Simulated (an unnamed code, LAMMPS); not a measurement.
## Glassy 75SiO2-10Al2O3-5Li2O-5CaO-5Cr2O3 (mol %) (130 atoms): a reference run and its variants

Density of this cell: 2.72 g/cm³. The cell holds 130 atoms: 30 Si, 8 Al, 4 Li, 2 Ca, 4 Cr and 82 O. Cell: a = 11.797 Å, b = 11.797 Å, c = 11.797 Å, α = 90.0°, β = 90.0°, γ = 90.0°. 130 atoms (30 Si, 8 Al, 4 Li, 2 Ca, 4 Cr, 82 O) placed at random at 2.52 g/cm³, melted at 4000 K for 10 ps at fixed volume with the Morse and Coulomb pair potential with partial charges (Pedone, Malavasi, Menziani, Cormack and Segre, J. Phys. Chem. B 110, 11780 (2006)). Quenched from 4000 K to 300 K at 1000 K/ps and fixed volume, held 10 ps at zero pressure, then minimised at fixed cell.

Geometry: as in the input.

Reference run: Kohn-Sham DFT, PBE, PAW (set soft_2), plane waves (unnamed code), cutoff 420 eV, Γ point, fermi-dirac smearing of 0.025 eV, spin polarised, started with 4 parallel moments, ending at 12.0 μB in the cell.

- r.m.s. force component: 0.9249 eV/Å
- pressure: 6.565 GPa
- gap (highest filled to lowest empty level): 0.2087 eV
- SCF cycles: 24
- time: 34 s on 8 threads of Intel Xeon Platinum 8559C (Emerald Rapids), shared host

Variants, in no order:
A. functional LDA
B. cutoff 600 eV
C. functional RPBE
D. k-mesh 2×2×2

Q: Order the variants from the smallest to the largest r.m.s. change of the forces.

B, D, C, A.

```tsv
variant	Δ force, r.m.s. (meV/Å)	share of r.m.s. force (%)
B. cutoff 600 eV	0.651	0.0704
D. k-mesh 2×2×2	1.55	0.167
C. functional RPBE	63.9	6.91
A. functional LDA	169	18.3
```

In the spin-polarised runs the search for a state of lower energy was switched off. The run was spin polarised, started with 4 parallel moments, ending at 12.0 μB in the cell; that starting order needn't be the real material's, and it bears on forces, charges and levels. Without a Hubbard term or exact exchange, open shells on Cr are likely too delocalised.

[Logs are printed without paths, hosts, clocks, repeated set-up lines and the standing remarks that a program may print on its own settings, such as how far it seeks lower states.]

[Hosts, paths, dates, database ids (printed as entryN), source tags and the programs' standing remarks are cut or masked in the printed files.]
